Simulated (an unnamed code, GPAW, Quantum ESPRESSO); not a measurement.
**Bands by layer and vacuum level of monolayer T-VS2**

Aim: the bands that angle-resolved photoemission would see on monolayer T-VS2, and the vacuum level.

Method: DFT, PBEsol, plane-wave PAW, default files, scalar-relativistic, in the first sound run; inputs show where later runs differ, in the unnamed code, Quantum ESPRESSO 7.5 and GPAW 26.7.0.

### 1. The structure

The cell holds 3 atoms: 2 S and 1 V. Its edges and angles: a = 3.269 Å, b = 3.269 Å, c = 17.846 Å, α = 90.0°, β = 90.0°, γ = 120.0°. It derives from VS2. How the cell was made: sheets cut from a layered crystal; 1 sheet. Regions: L1, 1 atom (1 S); L2, 1 atom (1 V); L3, 1 atom (1 S). Vacuum lies along c.

### 2. Relaxation

Levels and vacuum steps follow bond lengths, so the atoms are relaxed first. A dispersion term is on.

File input.yaml:

```yaml
crystal:
  lattice:
    - [3.268549883, 0.0, 0.0]
    - [-1.634274942, 2.830647232, 0.0]
    - [0.0, 0.0, 17.8461422402]
  atoms:
    - { symbol: S, position: [0.333333333, 0.666666667, 0.579741106] }
    - { symbol: V, position: [0.666666667, 0.333333333, 0.5], spin: 2.0 }
    - { symbol: S, position: [0.0, 0.0, 0.420258894] }
magnetization:
  spin_polarized: true
kpoints:
  mp_grid: { grid: [12, 12, 1] }
scf:
  occupations: { method: fermi_dirac, width: 0.05 }
  n_extra_bands: 8
hamiltonian:
  xc: pbesol
  pseudopotentials: { kind: paw }
  dispersion: d3bj
output:
  forces: true
  write_potential: true
  volumetric_format: []
relax:
  f_tol: 0.03
  max_steps: 45
```

Run with:

```sh
> dft run input.yaml --threads 4 --pin off --max-ram 12288MiB --backend cpu --events-out ev --progress --plain --runs-dir out
```

Numbers of over 12 decimals in the logs are rounded to 6 here.

The log of the run:

```text
scf.n_extra_bands = 8 over 13 filled bands (N_el = 25.0): the run solves 21 bands
Engine: dft, aarch64-unknown-linux-gnu
Pseudopotentials: kind: paw
Pseudopotential: S, paw, valence charge 6, recommended cutoff 420 eV (normal), S.paw
Pseudopotential: V, paw, valence charge 13, recommended cutoff 420 eV (normal), V.paw
Functional definition: PBEsol
  exchange = pbesol_x
  correlation = pbesol_c
Crystal: 3 atoms, lattice volume = 165.115 Å³
Basis set: ecut = 420 eV, 3299 PW (Γ), exchange–correlation on 48×48×240 points (8 copies of the dense FFT grid, shifted against one another)
Bands: 21, of which v1, the nominal top of the filled ones, is band 13 counted from 1 (12 counted from 0)
Symmetry: 12 space group operations
Space group: P-3m1 (ITA 164), of the structure as read, at distance tolerance 5.5e-5 Å
Magnetic group: BNS 164.85 (UNI 1315), of the structure as read, at distance tolerance 5.5e-5 Å
k-points: 19 of 144
Non-local potential: S, projectors of the file, l = 0: 2, l = 1: 2, l = 2: 2
Non-local potential: V, projectors of the file, l = 0: 3, l = 1: 2, l = 2: 3, l = 3: 1
PAW form: soft (Blöchl's): semilocal exchange-correlation on the pseudo side does not see the compensation charge
PAW frozen core: S, regenerated for the run's functional, and the local potential with it (the file was generated under x = pbe(κ = 0.804, μ = 0.219515), c = pbe(β = 0.066725))
PAW frozen core: V, regenerated for the run's functional, and the local potential with it (the file was generated under x = pbe(κ = 0.804, μ = 0.219515), c = pbe(β = 0.066725))
PAW one-centre angular grid: S, 110 points (default); XC on 64 Gauss nodes
PAW one-centre angular grid: V, 590 points (default); XC on 64 Gauss nodes
Initial density: superposition of atomic densities (neutral atoms: chi_scale 0, normalization atom)
Starting moments: Σ|m| = 2 μB on 1 of 3 sites
Initial wavefunctions: pseudopotential atomic-orbital guess
Functional: x = pbesol(κ = 0.804, μ = 0.123457), c = pbesol(β = 0.046)
SCF iter   1: F=—  HF=-4659.102851 eV  |F-HF|=—  |Δ(HF+E_count)|=         —  Δρ=3.26e-2 (↑3.26e-2 ↓1.49e-2)  dr2=2.75e0  dr2_m=4.14e-1  M=1.000 μB ∫|m|=1.552 μB  β_m=0.30  ethr=3.10e-3  ⟨swp⟩=9.6  Hψ=5505  notcnv=0  defer=7
Mixer restart at iter 1: flushing history
preconditioner: auto → LDOS  [metal: Δε(μ)=0.033 eV  Ē_g=10.456 eV  σ=0.050 eV  W_gap=0.16  n_scr=10 (ndim 8)  ℏωp=11.9 eV  f_vac=0.629  D(μ)=0.70/eV (n_scr^D=4)]
spin=Collinear: LDOS preconditioning applied to the charge; magnetization (m = ρ↑ − ρ↓) channel mixes plain (no charge-response kernel on spin).
SCF iter   2: F=—  HF=-4658.330149 eV  |F-HF|=—  |Δ(HF+E_count)|=   7.73e-1  Δρ=1.83e-2 (↑1.83e-2 ↓9.50e-3)  dr2=6.64e-1  dr2_m=1.77e-1  M=1.007 μB ∫|m|=1.577 μB  β_m=0.44  ethr=3.10e-3  ⟨swp⟩=2.7  Hψ=1658  notcnv=0  defer=109
preconditioner: auto → none  [insulator: Δε(μ)=0.170 eV  Ē_g=10.045 eV  σ=0.050 eV  W_gap=0.65  n_scr=10 (ndim 8)  ℏωp=11.9 eV  f_vac=0.635  D(μ)=0.54/eV (n_scr^D=4)  ε∞_Penn≈2.4]
SCF iter   3: F=—  HF=-4658.210894 eV  |F-HF|=—  |Δ(HF+E_count)|=   1.19e-1  Δρ=8.64e-3 (↑3.43e-3 ↓8.64e-3)  dr2=3.05e-1  dr2_m=2.17e-2  M=1.002 μB ∫|m|=1.541 μB  β_m=0.40  ethr=2.65e-3  ⟨swp⟩=2.6  Hψ=1380  notcnv=0  defer=109
SCF iter   4: F=—  HF=-4658.279464 eV  |F-HF|=—  |Δ(HF+E_count)|=   6.86e-2  Δρ=5.11e-3 (↑5.11e-3 ↓4.44e-3)  dr2=1.43e-2  dr2_m=2.96e-2  M=0.962 μB ∫|m|=1.475 μB  β_m=0.50  ethr=1.22e-3  ⟨swp⟩=2.7  Hψ=1391  notcnv=0  defer=94
SCF iter   5: F=—  HF=-4658.388161 eV  |F-HF|=—  |Δ(HF+E_count)|=         —  Δρ=9.32e-3 (↑9.32e-3 ↓7.03e-3)  dr2=1.07e-2  dr2_m=1.00e-1  M=0.733 μB ∫|m|=1.015 μB  β_m=0.50  ethr=5.71e-5  ⟨swp⟩=2.8  Hψ=1583  notcnv=0  defer=94
SCF iter   6: F=—  HF=-4658.358656 eV  |F-HF|=—  |Δ(HF+E_count)|=   2.95e-2  Δρ=5.36e-3 (↑5.36e-3 ↓1.84e-3)  dr2=3.57e-2  dr2_m=1.73e-2  M=0.698 μB ∫|m|=0.940 μB  β_m=0.65  ethr=4.29e-5  ⟨swp⟩=3.1  Hψ=1605  notcnv=0  defer=94
SCF iter   7: F=—  HF=-4658.369474 eV  |F-HF|=—  |Δ(HF+E_count)|=   1.08e-2  Δρ=2.27e-3 (↑2.27e-3 ↓1.67e-3)  dr2=1.10e-3  dr2_m=5.82e-3  M=0.668 μB ∫|m|=0.881 μB  β_m=0.79  ethr=4.29e-5  ⟨swp⟩=2.0  Hψ=1584  notcnv=0  defer=95
SCF iter   8: F=—  HF=-4658.370252 eV  |F-HF|=—  |Δ(HF+E_count)|=   7.77e-4  Δρ=7.93e-4 (↑7.93e-4 ↓5.28e-4)  dr2=2.00e-4  dr2_m=6.50e-4  M=0.622 μB ∫|m|=0.805 μB  β_m=0.90  ethr=4.39e-6  ⟨swp⟩=2.9  Hψ=1620  notcnv=0  defer=88
SCF iter   9: F=—  HF=-4658.370303 eV  |F-HF|=—  |Δ(HF+E_count)|=   5.12e-5  Δρ=1.45e-4 (↑1.45e-4 ↓8.80e-5)  dr2=1.45e-5  dr2_m=1.89e-5  M=0.593 μB ∫|m|=0.764 μB  β_m=0.95  ethr=8.00e-7  ⟨swp⟩=2.3  Hψ=1380  notcnv=0  defer=88
SCF iter  10: F=—  HF=-4658.370309 eV  |F-HF|=—  |Δ(HF+E_count)|=   5.87e-6  Δρ=4.04e-5 (↑4.04e-5 ↓3.29e-5)  dr2=7.30e-7  dr2_m=1.96e-6  M=0.586 μB ∫|m|=0.754 μB  β_m=0.97  ethr=5.81e-8  ⟨swp⟩=2.1  Hψ=1300  notcnv=0  defer=88
SCF iter  11: F=—  HF=-4658.370309 eV  |F-HF|=—  |Δ(HF+E_count)|=   1.95e-8  Δρ=1.04e-5 (↑1.04e-5 ↓2.45e-6)  dr2=1.31e-7  dr2_m=4.90e-8  M=0.584 μB ∫|m|=0.752 μB  β_m=0.90  ethr=2.92e-9  ⟨swp⟩=2.5  Hψ=1392  notcnv=0  defer=88
SCF iter  12: F=-4658.370309 eV  HF=-4658.370309 eV  |F-HF|=9.77e-9  |Δ(HF+E_count)|=   4.31e-8  Δρ=1.67e-6 (↑1.67e-6 ↓8.90e-7)  dr2=1.18e-8  dr2_m=1.48e-9  M=0.584 μB ∫|m|=0.752 μB  ethr=5.22e-10  ⟨swp⟩=7.9  Hψ=4895  notcnv=0
SCF 1 converged in 12 iterations: F = -4658.370309 eV  dr2 = 1.18e-8
  greatest PAW one-centre occupation: 1.000 electrons in one spin orbital (limit 2), on the V atom at site 1 (counted from 0), in its partial waves of l = 0
relax step   1: F+E_penalty+E_count = -4658.37030865 eV  Δ(F+E_penalty+E_count) = +0.000e0 eV  max|allowed force component| = 1.710e-1 eV/Å  Δτ_max = 0.0000 Å  (12 SCF iters, dr2 threshold 2.25e-5 eV, accepted)
Initial density: handed on by an earlier stage of this run
Starting moments: Σ|m| = 2 μB on 1 of 3 sites; this step starts from the density that it was given
Initial wavefunctions: those handed on with the density
iter 1 solved again at ethr=1.54e-6 eV; its pass at ethr=3.10e-3 eV (dr2=3.84e-4 eV) is discarded
SCF iter   1: F=—  HF=-4658.372278 eV  |F-HF|=—  |Δ(HF+E_count)|=         —  Δρ=2.88e-4 (↑2.88e-4 ↓2.31e-4)  dr2=4.00e-4  dr2_m=6.27e-6  M=0.588 μB ∫|m|=0.750 μB  β_m=0.65  ethr=1.54e-6  ⟨swp⟩=3.2  Hψ=3159  notcnv=0  defer=68
preconditioner: auto → LDOS  [metal: Δε(μ)=0.060 eV  Ē_g=9.697 eV  σ=0.050 eV  W_gap=0.29  n_scr=10 (ndim 8)  ℏωp=11.9 eV  f_vac=0.644  D(μ)=2.14/eV (n_scr^D=8)]
spin=Collinear: LDOS preconditioning applied to the charge; magnetization (m = ρ↑ − ρ↓) channel mixes plain (no charge-response kernel on spin).
SCF iter   2: F=—  HF=-4658.372343 eV  |F-HF|=—  |Δ(HF+E_count)|=   6.54e-5  Δρ=1.04e-4 (↑1.04e-4 ↓9.24e-5)  dr2=7.01e-5  dr2_m=1.13e-6  M=0.589 μB ∫|m|=0.750 μB  β_m=0.46  ethr=1.54e-6  ⟨swp⟩=2.0  Hψ=1116  notcnv=0  defer=68
SCF iter   3: F=—  HF=-4658.372390 eV  |F-HF|=—  |Δ(HF+E_count)|=   4.65e-5  Δρ=5.91e-5 (↑5.91e-5 ↓5.82e-5)  dr2=1.68e-5  dr2_m=4.61e-7  M=0.589 μB ∫|m|=0.750 μB  β_m=0.52  ethr=2.80e-7  ⟨swp⟩=2.4  Hψ=1062  notcnv=0  defer=68
SCF iter   4: F=—  HF=-4658.372416 eV  |F-HF|=—  |Δ(HF+E_count)|=   2.57e-5  Δρ=2.19e-5 (↑1.44e-5 ↓2.19e-5)  dr2=6.47e-7  dr2_m=1.33e-7  M=0.589 μB ∫|m|=0.750 μB  β_m=0.69  ethr=6.73e-8  ⟨swp⟩=2.3  Hψ=1121  notcnv=0  defer=68
iter 5 did not close the SCF: its close was put off for a magnetic moment that had not settled (scf_convergence_deferred on its scf_iter line)
SCF iter   5: F=-4658.372422 eV  HF=-4658.372421 eV  |F-HF|=3.31e-7  |Δ(HF+E_count)|=   5.67e-6  Δρ=5.48e-6 (↑3.20e-6 ↓5.48e-6)  dr2=3.77e-8  dr2_m=1.78e-8  M=0.590 μB ∫|m|=0.751 μB  β_m=0.85  ethr=2.59e-9  ⟨swp⟩=8.3  Hψ=5185  notcnv=0
SCF iter   6: F=-4658.372422 eV  HF=-4658.372422 eV  |F-HF|=1.72e-8  |Δ(HF+E_count)|=   3.66e-7  Δρ=2.90e-6 (↑2.90e-6 ↓1.70e-6)  dr2=3.94e-9  dr2_m=7.38e-9  M=0.590 μB ∫|m|=0.751 μB  ethr=1.51e-10  ⟨swp⟩=6.9  Hψ=4614  notcnv=0
SCF 2 converged in 6 iterations: F = -4658.372422 eV  dr2 = 3.94e-9
relax step   2: F+E_penalty+E_count = -4658.37242169 eV  Δ(F+E_penalty+E_count) = -2.113e-3 eV  max|allowed force component| = 5.577e-3 eV/Å  Δτ_max = 0.0127 Å  (6 SCF iters, dr2 threshold 1.83e-6 eV, accepted)
iter 1 solved again at ethr=2.04e-11 eV; its pass at ethr=3.10e-3 eV (dr2=5.11e-9 eV) is discarded
SCF iter   1: F=—  HF=-4658.372422 eV  |F-HF|=—  |Δ(HF+E_count)|=         —  Δρ=6.29e-6 (↑6.29e-6 ↓4.84e-6)  dr2=5.09e-9  dr2_m=4.62e-8  M=0.590 μB ∫|m|=0.751 μB  β_m=0.65  ethr=2.04e-11  ⟨swp⟩=1.0  Hψ=2518  notcnv=0  defer=68
preconditioner: auto → LDOS  [metal: Δε(μ)=0.060 eV  Ē_g=9.691 eV  σ=0.050 eV  W_gap=0.29  n_scr=10 (ndim 8)  ℏωp=11.9 eV  f_vac=0.644  D(μ)=2.13/eV (n_scr^D=8)]
spin=Collinear: LDOS preconditioning applied to the charge; magnetization (m = ρ↑ − ρ↓) channel mixes plain (no charge-response kernel on spin).
iter 2 did not close the SCF: its close was put off for a magnetic moment that had not settled (scf_convergence_deferred on its scf_iter line)
SCF iter   2: F=-4658.372422 eV  HF=-4658.372422 eV  |F-HF|=1.26e-8  |Δ(HF+E_count)|=   2.19e-9  Δρ=1.71e-6 (↑1.49e-6 ↓1.71e-6)  dr2=3.43e-10  dr2_m=3.77e-9  M=0.590 μB ∫|m|=0.751 μB  β_m=0.65  ethr=2.04e-11  ⟨swp⟩=6.1  Hψ=4250  notcnv=0
SCF iter   3: F=-4658.372422 eV  HF=-4658.372422 eV  |F-HF|=3.70e-9  |Δ(HF+E_count)|=   1.51e-8  Δρ=1.09e-6 (↑1.09e-6 ↓3.02e-7)  dr2=1.96e-9  dr2_m=6.22e-10  M=0.590 μB ∫|m|=0.752 μB  ethr=1.37e-12  ⟨swp⟩=5.7  Hψ=4363  notcnv=0
SCF 3 converged in 3 iterations: F = -4658.372422 eV  dr2 = 1.96e-9
relax step   3: F+E_penalty+E_count = -4658.37242171 eV  Δ(F+E_penalty+E_count) = -1.462e-8 eV  max|allowed force component| = 5.575e-3 eV/Å  Δτ_max = 0.0000 Å  (3 SCF iters, accepted)
NSCF: frozen V_eff on 19 k-points
the band table was solved once a step of the walk had ended and its energy, with any forces and stress, was formed, with the checks that follow a solve (6880 applications of the Hamiltonian). They found nothing against the state; the energy, forces and stress were not computed again (output.eigenvalues in the input reference)
WARN: The output density's exchange-correlation potential varies sharply where the density is thin. Do not read a vacuum level from v_tot or v_xc, or from such a field of the output density. On a cell that repeats whose density bears no net charge and no dipole along the vacuum's axis use v_es (v_loc + v_h of the components); under efield.dipole_correction with no amplitude use v_es + v_field, which holds any externa [...]
SCF converged after 3 iterations
Magnetization: 0.5905 μB (12.7952 up, 12.2048 down)
Absolute magnetization: 0.7513 μB (∫|ρ↑−ρ↓|, with the PAW one-centre terms)
Spin contamination: 0.0163 ħ² per cell (⟨S²⟩ above its minimum at these occupations)
Per-site moments (μB) at R_I (Å): [(-0.024476, 0.971804), (0.531050, 0.971804), (-0.024476, 0.971804)]
Free energy (F): -4658.372422 eV
Harris-Foulkes:  -4658.372422 eV  (|F-HF|=3.70e-9)
Internal energy: -4658.355673 eV  (E = F + TS)
E sigma→0 (E₀):  -4658.364047 eV
Entropy (-TS):   -0.016749 eV (-5.583 meV/atom)
Fermi energy:    -1.026157 eV
--- Per-component energies (eV) ---
  E_band       = -476.410214
  E_kinetic    = 547.547930
  E_local      = -12698.503821  (includes V_loc(G=0)·N_el)
  E_nonlocal   = 11.817494
  E_hartree    = 6103.381357
  E_xc         = -321.093011
  E_vxc        = -338.705432  (∫ρ·V_xc dr)
  E_paw        = -2253.535403  (= ΣΔE_a)
  E_vpaw       = -205.326256  (= ΣTr[D̂ρ^β])
  E_aug_tail   = 0.000260  (compensation charges beyond the density's cutoff)
  E_ewald      = 3952.386334
  E_disp       = -0.630389  (pairwise vdW)
  E_core_change = 0.273578  (= ΣΔE_core)
  E_smearing   = -0.016749  (= −TS)
  E_closure    = -0.000000  (closes the sum)
  Σ components = -4658.372422   (vs F -4658.372422, Δ=0.00e0)
--- Forces (eV/Å), atoms counted from 1 ---
  atom   1  S     -0.00000000     0.00000000     0.00557518
  atom   2  V      0.00000000     0.00000000     0.00000000
  atom   3  S      0.00000000    -0.00000000    -0.00557518
  max |Σ_I F_I| component: 9.25e-18 eV/Å
--- Band table (eV; the first three rows and the last of 38) ---
  k-point 0 ↑: bands = [... 9 lower, -2.8034, -1.5535, -1.5535, -0.9060, -0.8259, -0.8259, 2.2445, 2.2445, ... 4 higher]
  k-point 1 ↑: bands = [... 9 lower, -2.5771, -2.0437, -1.8483, -1.1783, -0.5782, -0.4893, 1.8834, 2.1597, ... 4 higher]
  k-point 2 ↑: bands = [... 9 lower, -3.1806, -2.2778, -2.2769, -1.3437, -0.3023, -0.2577, 1.3396, 2.0103, ... 4 higher]
  k-point 18 ↓: bands = [... 9 lower, -4.1830, -3.7599, -3.7599, -0.1499, 0.1972, 0.1972, 1.7951, 1.7951, ... 4 higher]
--- Relaxed structure (3 steps of the walk, 3 accepted, 0 SCFs on fresh bases) ---
  F+E_penalty+E_count = -4658.37242171 eV   max|allowed force component| = 5.575e-3 eV/Å
  atoms:
    - { symbol: S, position: [0.333333, 0.666667, 0.579028] }
    - { symbol: V, position: [0.666667, 0.333333, 0.500000] }
    - { symbol: S, position: [0, 0, 0.420972] }
```

Elapsed: 6 s, on 4 threads of Arm Neoverse V2, shared host; peak memory 0.54 GiB; 22 s of CPU time.

The steps of the relaxation:

| step | energy less that of the first step (eV) | largest force component (eV/Å) |
| --- | --- | --- |
| 1 | 0.0000 | 0.1710 |
| 2 | -0.0021 | 0.0056 |
| 3 | -0.0021 | 0.0056 |

The run keeps the 12 symmetry operations that it works with, so distortions that break them were not tested.

The atoms that moved most (Å):

| atom | dx | dy | dz | length |
| --- | --- | --- | --- | --- |
| S1 | 0.000 | 0.000 | -0.013 | 0.013 |
| S3 | 0.000 | 0.000 | 0.013 | 0.013 |

The relaxed structure:

```cif
data_structure
_symmetry_space_group_name_H-M 'P 1'
_symmetry_Int_Tables_number 1
_cell_length_a 3.2685
_cell_length_b 3.2685
_cell_length_c 17.8461
_cell_angle_alpha 90.000
_cell_angle_beta 90.000
_cell_angle_gamma 120.000
_cell_volume 165.11
loop_
_atom_site_label
_atom_site_type_symbol
_atom_site_fract_x
_atom_site_fract_y
_atom_site_fract_z
_atom_site_occupancy
S1 S 0.33333 0.66667 0.57903 1
V2 V 0.66667 0.33333 0.50000 1
S3 S 0.00000 0.00000 0.42097 1
```

Numbers from this step:

- free energy: -4658.3724 eV
- energy at zero smearing: -4658.3640 eV
- smearing term TS: 0.01675 eV
- Fermi energy: -1.026 eV
- magnetization: 0.5905 μB
- absolute magnetization: 0.7513 μB
- site moments: -0.02448, 0.5310, -0.02448 μB
- symmetry operations: 12
- work function, upper face: 5.616 eV
- work function, lower face: 5.616 eV

The relaxation ends 0.7 meV an atom lower, with a largest force component of 0.0056 eV/Å.

### 3. Bands by layer

The main run: bands along the zone's path, the projected DOS and the planar potential.

File input.yaml:

```yaml
crystal:
  lattice:
    - [3.2685498829, 3.0e-10, 0.0]
    - [-1.6342749417, 2.830647232, 0.0]
    - [0.0, 0.0, 17.8461422402]
  atoms:
    - { symbol: S, position: [0.3333333333, 0.6666666667, 0.5790280461] }
    - { symbol: V, position: [0.6666666667, 0.3333333333, 0.5], spin: 2.0 }
    - { symbol: S, position: [0.0, 0.0, 0.4209719539] }
magnetization:
  spin_polarized: true
kpoints:
  mp_grid: { grid: [12, 12, 1] }
scf:
  occupations: { method: fermi_dirac, width: 0.05 }
  n_extra_bands: 8
hamiltonian:
  xc: pbesol
  pseudopotentials: { kind: paw }
output:
  forces: true
  write_potential: true
  volumetric_format: []
  efg: { contact_densities: true }
  dos:
    projected: true
    de: 0.05
    e_range: [-30, 12]
    method: { smearing: { sigma: 0.15, scheme: gaussian } }
  eigenstates:
    kpoints:
      - [0.33333333, 0.33333333, 0.0]
      - [0.31666667, 0.31666667, 0.0]
      - [0.3, 0.3, 0.0]
      - [0.28333333, 0.28333333, 0.0]
      - [0.26666667, 0.26666667, 0.0]
      - [0.25, 0.25, 0.0]
      # [... 40 more points ...]
      - [0.36666667, 0.26666667, 0.0]
      - [0.35, 0.3, 0.0]
    e_range: [-8.0, 4.0]
    unfold:
      supercell_matrix: [[1, 0, 0], [0, 1, 0], [0, 0, 1]]
      layers:
        axis: 3
        edges: [0.196834, 0.440729, 0.466379, 0.533621, 0.559271, 0.803166]
```

The log of the run:

```text
[...]
Crystal: 3 atoms, lattice volume = 165.115 Å³
Basis set: ecut = 420 eV, 3299 PW (Γ), exchange–correlation on 48×48×240 points (8 copies of the dense FFT grid, shifted against one another)
Bands: 21, of which v1, the nominal top of the filled ones, is band 13 counted from 1 (12 counted from 0)
Symmetry: 12 space group operations
[...]
k-points: 19 of 144
[...]
Starting moments: Σ|m| = 2 μB on 1 of 3 sites
[...]
SCF iter   1: F=—  HF=-4659.302339 eV  |F-HF|=—  |Δ(HF+E_count)|=         —  Δρ=4.86e-2 (↑4.86e-2 ↓1.93e-2)  dr2=3.17e0  dr2_m=1.41e0  M=0.536 μB ∫|m|=0.652 μB  β_m=0.30  ethr=3.10e-3  ⟨swp⟩=9.6  Hψ=5475  notcnv=0  defer=8
[...]
SCF iter  12: F=-4657.742032 eV  HF=-4657.742032 eV  |F-HF|=7.73e-11  |Δ(HF+E_count)|=  9.46e-10  Δρ=6.93e-8 (↑6.93e-8 ↓5.96e-8)  dr2=1.56e-11  dr2_m=3.15e-12  M=0.591 μB ∫|m|=0.752 μB  ethr=1.55e-12  ⟨swp⟩=14.7  Hψ=5805  notcnv=0
SCF 1 converged in 12 iterations: F = -4657.742032 eV  dr2 = 1.56e-11
[...]
NSCF: frozen V_eff on 48 k-points
SCF converged after 12 iterations
Magnetization: 0.5906 μB (12.7953 up, 12.2047 down)
Absolute magnetization: 0.7515 μB (∫|ρ↑−ρ↓|, with the PAW one-centre terms)
[...]
Per-site moments (μB) at R_I (Å): [(-0.024484, 0.971804), (0.531192, 0.971804), (-0.024484, 0.971804)]
Free energy (F): -4657.742032 eV
[...]
Internal energy: -4657.725288 eV  (E = F + TS)
E sigma→0 (E₀):  -4657.733660 eV
Entropy (-TS):   -0.016744 eV (-5.581 meV/atom)
Fermi energy:    -1.026129 eV
[...]
--- Forces (eV/Å), atoms counted from 1 ---
  atom   1  S      0.00000000     0.00000000     0.04732231
  atom   2  V      0.00000000    -0.00000000     0.00000000
  atom   3  S      0.00000000    -0.00000000    -0.04732231
  max |Σ_I F_I| component: 4.63e-18 eV/Å
--- PAW observables at the nuclei: V_zz in 10²¹ V/m², potentials from the cell's mean, atoms counted from 1 ---
  atom   1  S  V_zz =    -5.270707   η = 0.0000   by run symmetry: allowed
            electrostatic potential = -1624.001304 V   contact ρ = 19704.048771 e/Å³   contact ρ_s (e/Å³): all electrons +0.067695, valence +0.053494
  atom   2  V  V_zz =    -4.970849   η = 0.0000   by run symmetry: allowed
[...]
atom   3  S  V_zz =    -5.270707   η = 0.0000   by run symmetry: allowed
[...]
--- Band table (eV; the first three rows and the last of 38) ---
  k-point 0 ↑: bands = [... 9 lower, -2.8034, -1.5536, -1.5536, -0.9060, -0.8259, -0.8259, 2.2445, 2.2445, ... 4 higher]
  k-point 1 ↑: bands = [... 9 lower, -2.5771, -2.0437, -1.8483, -1.1784, -0.5782, -0.4894, 1.8834, 2.1597, ... 4 higher]
  k-point 2 ↑: bands = [... 9 lower, -3.1806, -2.2778, -2.2769, -1.3437, -0.3024, -0.2577, 1.3396, 2.0103, ... 4 higher]
  k-point 18 ↓: bands = [... 9 lower, -4.1830, -3.7599, -3.7599, -0.1497, 0.1973, 0.1973, 1.7951, 1.7951, ... 4 higher]
```

Wall time 7 s (4 threads); peak memory 0.58 GiB.

The column dr2 measures how far the density is from self-consistency, as an energy; F and HF (Harris–Foulkes) agree once it is small.

Numbers from this step:

| Item | Value |
| --- | --- |
| free energy | -4657.7420 eV |
| energy at zero smearing | -4657.7337 eV |
| smearing term TS | 0.01674 eV |
| magnetization | 0.5906 μB |
| absolute magnetization | 0.7515 μB |
| site moments | -0.02448, 0.5312, -0.02448 μB |
| zero of energy | Fermi level |
| share of occupied states in no projected shell | 0.0115 of the occupied states in the window |
| DOS at the Fermi level | 1.945 states/eV/cell |

A(k,E), total, spin up over k along the path and E. Zero: Fermi level.

Ten even steps from '0' (0.03 eV⁻¹) to '9' (3.47 eV⁻¹), each cell a mean:
```
641112456531113432343111233246
233333332100000133210000012332
011111110000000011100000000010
111122222110001122222222221111
777766566653225666665444456777
555543222358985321112233333455
111123344445764433211111133111
000001112247675323333333310000
000001334672126765422233100000
000123224543334433565433310000
112321244211111131113444463211
664224542111111133222222235666
666775333346665435434455555666
123554421332123321334433334421
133124543200000133452111111231
753455553100000135543333333357
555531111332223321133111112355
011000000011111000001321123310
000000000000000000000123321000
000000000000000000000000000000
000000000000000000000000000000
000000000000000000000000000000
```
Columns: k along the path (Å⁻¹) from 0 to 3.03; rows upwards: E (eV) from -7.7 to 2.86.

(Part 1 of 8 ends here.)

[Logs are printed without paths, hosts, clocks, repeated set-up lines and the standing remarks that a program may print on its own settings, such as how far it seeks lower states.]

[Hosts, paths, dates, database ids (printed as entryN), source tags and the programs' standing remarks are cut or masked in the printed files.]

[Maps of the electrostatic potential energy from the unnamed code leave out the sawtooth potential of an applied field or a dipole correction, so their vacuum need not be flat; work functions include it.]
